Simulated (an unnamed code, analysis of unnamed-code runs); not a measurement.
# The vacancy V_B in BN (P6_3/mmc) at charge −1, part 2 of 2

Wanted: the geometry of V_B at charge −1 in BN (P6_3/mmc), and the states that it brings. We take a cell of 96 host atoms with 1 B taken out.

unnamed code; plane-wave PAW DFT, PBE; relaxation and single points of a defect supercell at fixed charge in a uniform background.

So far: The starting structure; Relaxation, PBE.

### 3. Levels and charges at this geometry

Level of this step: plane-wave PAW DFT, PBE; single point of a charged defect supercell on the structure relaxed with PBE (unnamed code).

This run also reports how far each state near the gap is spread, and the spin density at the nuclei.

qm1_M2.point/input.yaml reads:

```yaml
crystal:
  checkpoint: "../qm1_M2.relax_smeared.run"
  host: checkpoint
total_charge: -1
basis:
  ecutwfc: 420
  xc_grid: 2
hamiltonian:
  xc: pbe
kpoints:
  mp_grid: { grid: [1, 1, 1] }
magnetization:
  spin_polarized: true
  initial_magnetization: 2
  spin_locking: { lock_magnetization: hard }
scf:
  occupations: { method: fermi_dirac, width: 0.01 }
  max_iter: 100
output:
  forces: true
  eigenvalues: true
  charged_corrections:
    epsilon: [4.73, 4.73, 2.68]
    static_epsilon: [6.51, 6.51, 3.11]
    defect_position: [0.5, 0.666667, 0.375]
  eigenstates: { localisation: true }
  populations: true
  efg: {}
  band_densities: [{ bands: [v1, v1] }, { bands: [c1, c1] }]
  write_density: true
  write_potential: true
  volumetric_format: npy
  elf: true
checkpoint:
  read: "../qm1_M2.relax_smeared.run"
  write: "../qm1_M2.point.run"
  compress: false
  write_wavefunctions: false
  write_every: 100000
```

The run is started by

```console
dft run input.yaml --threads 4 --pin off --max-ram 7536MiB --backend cpu --events-out ev --progress --plain --runs-dir out
```

Numbers of over 12 decimals in the logs are rounded to 6 here.

What it wrote:

```text
[...]
crystal.checkpoint: the structure is that of <dir>, a `relax` run, at its step 5: its result, under pbe at a charge of -1 e; 95 atoms read, 0 with a starting moment; crystal.structure_sha256 for this input is
[...]
Crystal: 95 atoms, lattice volume = 868.061 Å³
Basis set: ecut = 420 eV, 17007 PW (Γ), exchange–correlation on 120×120×180 points (8 copies of the dense FFT grid, shifted against one another)
Bands: 287, of which v1, the nominal top of the filled ones, is band 191 counted from 1 (190 counted from 0)
Symmetry: 1 space group operations
[...]
k-points: 1
[...]
Stability of the state it starts from, as read at its close in the collinear treatment: not read negative (Ritz values of 1 − χ₀K, real part plus size of imaginary part, from 0.94 to 1.2, by its mixing steps under no symmetry); [...]
Starting moments: Σ|m| = 2 μB on 95 of 95 sites; this step starts from the density that it was given
[...]
SCF iter   1: F=—  HF=-25861.423519 eV  |F-HF|=—  |Δ(HF+E_count)|=         —  Δρ=1.22e-6 (↑1.13e-6 ↓1.22e-6)  dr2=4.40e-8  dr2_m=1.14e-9  M=2.000 μB ∫|m|=2.198 μB  β_m=0.30  ethr=3.64e-11  ⟨swp⟩=4.0  Hψ=1359  notcnv=0
[...]
SCF iter   2: F=-25861.423519 eV  HF=-25861.423519 eV  |F-HF|=4.26e-9  |Δ(HF+E_count)|=  4.73e-11  Δρ=7.22e-7 (↑6.81e-7 ↓7.22e-7)  dr2=1.48e-8  dr2_m=5.90e-10  M=2.000 μB ∫|m|=2.198 μB  ethr=1.15e-11  ⟨swp⟩=7.5  Hψ=2449  notcnv=0
SCF 1 converged in 2 iterations: F = -25861.423519 eV  dr2 = 1.48e-8
[...]
SCF converged after 2 iterations
[...]
Magnetization: 2.0000 μB (192.0000 up, 190.0000 down)
Absolute magnetization: 2.2008 μB (∫|ρ↑−ρ↓|, with the PAW one-centre terms)
[...]
Per-site moments (μB) at R_I (Å): [(-3.914183924707053e-5, 0.595831), (-3.917813538184795e-5, 0.595830), (-3.9314098393291084e-5, 0.595828), [... 92 left out ...]
Free energy (F): -25861.423519 eV
[...]
Internal energy: -25861.423519 eV  (E = F + TS)
E sigma→0 (E₀):  -25861.423519 eV
Fermi energy:    6.336985 (↑ 7.115748, ↓ 6.336548) eV
[...]
--- Forces (eV/Å), atoms counted from 1 ---
  atom   1  B      0.00000703    -0.00005630    -0.00017519
  atom   2  B      0.00023505    -0.00016866    -0.00009434
  [... 3 atoms left out ...]
  atom   6  B     -0.00013098     0.00018037     0.00022984
  [... 22 atoms left out ...]
  atom  29  B     -0.00062001     0.00031489    -0.00002795
  atom  30  B     -0.00028012    -0.00196582     0.00002103
  [... 4 atoms left out ...]
  atom  35  N      0.00157395     0.00094292     0.00050535
  atom  36  N      0.00006881     0.00077905     0.00009887
  [... 16 atoms left out ...]
  atom  53  B      0.00170541     0.00084994     0.00001024
  [... 22 atoms left out ...]
  atom  76  B     -0.00052315    -0.00085502     0.00025556
  atom  77  B     -0.00113939     0.00026494    -0.00066315
  [... 3 atoms left out ...]
  atom  81  N     -0.00118460     0.00098431     0.00156900
  atom  82  N      0.00063026    -0.00012412     0.00133688
  [... 13 atoms left out ...]
  max |Σ_I F_I| component: 1.66e-5 eV/Å
--- PAW observables at the nuclei: V_zz in 10²¹ V/m², potentials from the cell's mean, atoms counted from 1 ---
  [... 10 lines on atoms farther from the defect left out ...]
  atom   6  B  V_zz =    +2.766170   η = 0.2701   by run symmetry: allowed
            electrostatic potential = -323.069863 V   contact ρ = 486.929457 e/Å³   contact ρ_s (e/Å³): all electrons +0.033530, valence +0.028586
  [... 44 lines on atoms farther from the defect left out ...]
  atom  29  B  V_zz =    +2.766097   η = 0.2702   by run symmetry: allowed
[...]
atom  30  B  V_zz =    +2.766115   η = 0.2703   by run symmetry: allowed
[...]
atom  35  N  V_zz =    -1.037079   η = 0.3632   by run symmetry: allowed
[...]
atom  36  N  V_zz =    +3.307948   η = 0.2493   by run symmetry: allowed
[...]
atom  53  B  V_zz =    +2.766183   η = 0.2702   by run symmetry: allowed
[...]
atom  76  B  V_zz =    +2.766118   η = 0.2702   by run symmetry: allowed
[...]
atom  77  B  V_zz =    +2.766142   η = 0.2702   by run symmetry: allowed
[...]
atom  81  N  V_zz =    +3.305397   η = 0.2489   by run symmetry: allowed
[...]
atom  82  N  V_zz =    +3.307495   η = 0.2493   by run symmetry: allowed
[...]
F Makov-Payne    = n/a  (the rows are of the electrons' constant alone; dft place-levels tells what screens the charge)
[...]
--- Band table (eV) ---
[...]
--- Löwdin populations: 95 sites ---
  site symbol       q [e]    m [muB]
     0      B      2.5926    -0.0002
     1      B      2.5926    -0.0002
  [... 3 atoms left out ...]
     5      B      2.6476    -0.0195
  [... 22 atoms left out ...]
    28      B      2.6476    -0.0196
    29      B      2.6476    -0.0195
  [... 4 atoms left out ...]
    34      N      5.3654     0.0205
    35      N      5.2995     0.6038
  [... 16 atoms left out ...]
    52      B      2.6476    -0.0195
  [... 22 atoms left out ...]
    75      B      2.6476    -0.0195
    76      B      2.6476    -0.0195
  [... 3 atoms left out ...]
    80      N      5.2996     0.6036
    81      N      5.2996     0.6037
  [... 13 atoms left out ...]
  spilling = 0.007537 (of n_electrons = 382.000000)
--- Band densities, each state counted as filled ---
  window                                       electrons  max residual (eV)  cut levels
  bands: [v1, v1]                    1.000000 + 1.000000             5.9e-5           2
  bands: [c1, c1]                    1.000000 + 1.000000             5.9e-5           2
```

Elapsed: 15 s, on 4 threads of Intel Xeon Platinum 8488C (Sapphire Rapids), shared host; peak memory 1.6 GiB; 56 s of CPU time.

States next to the filling edge at the first k-point, on the run's own zero (eigenstates.tsv). The participation number counts the atoms that a state is spread over, of 95; bands count from 0.

```tsv
spin	band	energy (eV)	occupation	participation	largest share on	share
down	184	4.632	1.00	11.1	N83	0.19
down	185	4.632	1.00	11.1	N12	0.18
down	186	4.649	1.00	12.5	N36	0.15
down	187	5.000	1.00	10.8	N58	0.13
down	188	5.589	1.00	8.7	N81	0.23
down	189	5.589	1.00	8.7	N82	0.26
down	190	7.084	0.00	3.8	N82	0.38
down	191	7.084	0.00	3.8	N36	0.47
down	192	8.668	0.00	27.2	B40	0.08
down	193	8.669	0.00	25.6	B41	0.09
down	194	8.677	0.00	22.9	B87	0.11
up	186	4.571	1.00	11.9	N12	0.18
up	187	4.849	1.00	10.9	N58	0.14
up	188	5.406	1.00	9.4	N81	0.19
up	189	5.406	1.00	9.3	N82	0.24
up	190	5.565	1.00	4.6	N36	0.36
up	191	5.565	1.00	4.6	N81	0.42
up	192	8.668	0.00	27.1	B40	0.08
up	193	8.669	0.00	25.4	B41	0.09
up	194	8.676	0.00	23.0	B87	0.11
up	195	8.847	0.00	12.3	B66	0.10
up	196	8.851	0.00	12.2	B16	0.14
```

Under PBE at the zone centre alone, the highest filled state is spin down, spread over 9 of 95 atoms, and the lowest empty one, 1.50 eV above it, is spin down, spread over 4 of 95 atoms.

Valence electrons by atom (Löwdin), nearest atoms first, with the excess over far atoms of the same element, which can also hold differences between inequivalent host sites (the log counts sites from 0):

```tsv
atom	distance from the centre (Å)	electrons	excess
N81	1.50	5.300	-0.057
N36	1.51	5.300	-0.057
N82	1.51	5.300	-0.057
B30	2.48	2.648	0.056
B53	2.48	2.648	0.056
B29	2.48	2.648	0.056
B77	2.48	2.648	0.056
B6	2.49	2.648	0.056
```

The largest moments in the atoms' spheres: N36 0.31, N82 0.31, N81 0.31, N11 0.03, N10 0.03, N83 0.03 μB.

Isotropic hyperfine couplings from the contact spin densities (Fermi contact term with core polarisation, no dipolar part), the largest:

```tsv
atom	isotope	distance from the centre (Å)	contact spin density (e/Å³)	A (MHz)
N81	14N	1.50	1.97	47.2
N82	14N	1.51	1.97	47.2
N36	14N	1.51	1.97	47.1
B5	11B	5.00	-0.0369	-3.9
B54	11B	5.00	-0.0369	-3.9
N11	14N	3.83	0.159	3.8
N10	14N	3.82	0.159	3.8
N34	14N	3.83	0.159	3.8
N83	14N	3.83	0.159	3.8
N12	14N	3.82	0.159	3.8
```

Spin density in the ab plane at fractional z = 0.375, through the centre, with atoms of B and N within 0.45 Å of it.

Ten even steps from '_' (0.0 e/Å³) to '@' (1.1 e/Å³), each cell a mean:
```
________________________________________________
______________________..::..____________________
______________________::==..____________________
______________________::++::____________________
______________________++@@--____________________
____________________..==--______________________
______________________________----....__________
____________________________--@@++==::__________
__________________________..==**::--..__________
________________..::..______..__________________
________________++##::__________________________
______________..%%**..__________________________
____________::==..______________________________
__________..--::________________________________
____________..__________________________________
________________________________________________
________________________________________________
________________________________________________
________________________________________________
________________________________________________
________________________________________________
________________________________________________
________________________________________________
________________________________________________
```
Columns run along a (8.7 Å), rows up along b (8.7 Å). Atoms in or near the plane, at fractional coordinates: B at (0.00, 0.17), B at (0.17, 0.00), B at (0.34, 0.34), N at (0.00, 0.33), N at (0.17, 0.17), N at (0.33, 0.00), B at (0.00, 0.67), B at (0.17, 0.50), B at (0.33, 0.83), N at (0.00, 0.83), N at (0.17, 0.67), N at (0.33, 0.49), B at (0.50, 0.17), B at (0.67, 0.00) and more.

Valence density in the ab plane at fractional z = 0.375, through the centre, with atoms of B and N within 0.45 Å of it. It is the smooth field of the valence electrons, not physical close to the nuclei.

Ten even steps from '_' (0.1 e/Å³) to '@' (3.6 e/Å³), each cell a mean:
```
__..::....--++@@%%==..____..::....::++@@@@==..__
::==--::....--++==::....::====::....--++++::....
####--..____..::::::::++##%%==..____..::::..::==
@@##::______......::++@@@@##::______......::==%%
@@==..____..::....--++%%##--______..::....::++@@
++::....::----::....----::______..--==::....--++
::..::==####--..______________::##%%==..____..--
__::++@@@@##::______________::**@@%%::______....
..--**@@%%==..______________--%%@@++..____..::..
....--++++::..........______--++++::....::----::
____..::::..::==**==..______..--::::::==####==..
____....__::++@@@@**..______....__::==%%@@##::__
__..::....--**@@@@==..____..::....::++@@%%==..__
::----::..::==**++::....::----::....--++++::....
####--..__..::--::..::==####--..____..--::..::==
@@##::______......::==%%@@##::______......::++%%
@@==..____..::....--++@@@@==..____..::....--++@@
++::....::----::....--**++::....::----::....--++
::..::==####--..____..--::..::==##%%--..____..::
__::++%%@@##::______....__::++%%@@##::______....
..::++@@@@==..____..::....--++@@%%==..____..::..
....--++++::....::----::....--++++::....::====::
____..--::..::==####==..____..::::..::==####==..
____....__::++@@@@##::______....__::++@@@@##::__
```
Columns run along a (8.7 Å), rows up along b (8.7 Å). Atoms in or near the plane, at fractional coordinates: B at (0.00, 0.17), B at (0.17, 0.00), B at (0.34, 0.34), N at (0.00, 0.33), N at (0.17, 0.17), N at (0.33, 0.00), B at (0.00, 0.67), B at (0.17, 0.50), B at (0.33, 0.83), N at (0.00, 0.83), N at (0.17, 0.67), N at (0.33, 0.49), B at (0.50, 0.17), B at (0.67, 0.00) and more.

Electrostatic potential energy in the ab plane at fractional z = 0.375, through the centre, with atoms of B and N within 0.45 Å of it. With pseudopotentials it is smooth inside the atoms' cores, unlike the true potential.

Values in eV, 13 rows by 16 columns, each cell a mean:
```
  2 -14 -36 -14 -26 -36  -8   5   0 -16 -37 -15 -24 -36  -8   5
-44 -15   3   6  -7 -37 -27 -23 -47 -15   4   6  -9 -39 -25 -19
-35  -2   6   3 -26 -42 -16 -37 -27   6  10   3 -28 -41 -14 -40
-35 -14 -22 -34  -6   3   8   6  10   9 -15 -35 -10   3   4 -15
-41 -21 -51 -29   4   9  10  11  10  -4 -48 -35   2   7  -2 -40
  2  -2 -21 -27  -5 -16 -10   9  10   1 -22 -26  -5 -21 -22  -7
  7  -9 -48 -36 -33 -54 -16   8   8 -11 -49 -33 -28 -54 -20   6
-17 -14 -10   0 -16 -27 -15  -1 -16 -14 -11   1 -11 -24 -14  -2
-52  -9   7   6 -20 -52 -27 -38 -53  -9   7   5 -21 -53 -27 -39
-22  -4   0 -11 -16 -14  -3 -23 -23  -4   0 -11 -17 -15  -3 -22
-50 -21 -46 -44   0   7   3 -31 -50 -21 -46 -44   0   7   2 -31
-16 -11 -32 -16   2   0  -9 -27 -16 -11 -32 -15   3   0  -9 -27
  6  -2 -37 -41 -18 -48 -30   3   7  -2 -36 -40 -17 -48 -31   3
```
Columns run along a (8.7 Å; values clipped at the 3rd and 97th percentile), rows up along b (8.7 Å). Atoms in or near the plane, at fractional coordinates: B at (0.00, 0.17), B at (0.17, 0.00), B at (0.34, 0.34), N at (0.00, 0.33), N at (0.17, 0.17), N at (0.33, 0.00), B at (0.00, 0.67), B at (0.17, 0.50), B at (0.33, 0.83), N at (0.00, 0.83), N at (0.17, 0.67), N at (0.33, 0.49), B at (0.50, 0.17), B at (0.67, 0.00) and more.

From the caveats of place-levels on the PBE run of this state at the zone centre alone, each cut to its opening words:

- charge −1 (2 μB): it parts from the run at its places by a charge that spreads by about 1.5 Å along one vector (1.3 Å or more is wide), by the spins about the atoms, where the [...]
- charge −1 (2 μB): its only k-point is the zone centre, where a defect's energies can be off by tenths of an eV or more
- charge −1 (2 μB): the far atoms show a dipole or second moment of the defect's charge, for which the correction takes or leaves out 0.084 eV: further moments aren't read, and [...]

### 4. Summary of results

```
charge                                                                 : −1
total moment                                                           : 2.00 μB, locked in the input
energy gained in the first finished relaxation of this state as set up : 5.07 eV, from the randomly displaced start
largest displacement from the ideal sites                              : 0.06 Å
atoms nearest to the centre                                            : N 1.50, N 1.51, N 1.51, B 2.48, B 2.48, B 2.48, B 2.48, B 2.49, B 2.49 Å
highest filled state at the first k-point                              : spin down, spread over 9 of 95 atoms
lowest empty state at the first k-point                                : 1.50 eV above it, spin down, spread over 4 of 95 atoms
largest contact hyperfine coupling                                     : 47 MHz (14N, N81)
```

**Reading.** At charge −1 the cell relaxes by 5.07 eV from its start (a figure that depends in part on that start) in its first finished relaxation; after the last one (PBE) atoms stand up to 0.06 Å from the ideal sites; at the first k-point the highest filled state is spread over 9 of 95 atoms and the lowest empty one lies 1.50 eV above it. place-levels (PBE) holds charge −1 at 2 μB. The energy fell by 5.065 eV from the randomly displaced start; against the sites as typed, N82 ends farthest off, by 0.06 Å, once the mean shift is taken out. Against a neutral run at the same places, place-levels reads the difference in charge as wide (1.46 Å where it is widest against the cell, wide from 1.30 Å); the carrier so read can be that of either run. Keep in mind: sampling at the zone centre alone can move energies of charged and open-shell states by tenths of an eV or more in cells of this size; the images are only 8.7 Å apart; PBE makes the gap too small and tends to spread out bound carriers.

[Logs are printed without paths, hosts, clocks, repeated set-up lines and the standing remarks that a program may print on its own settings, such as how far it seeks lower states.]

[Hosts, paths, dates, database ids (printed as entryN), source tags and the programs' standing remarks are cut or masked in the printed files.]

[A defect's name tells the site on which it was built; relaxed atoms can leave that site.]

[For some hosts the program warned that the k-mesh of the response run may be too coarse for force constants and the static dielectric constant; such warnings are not shown here.]
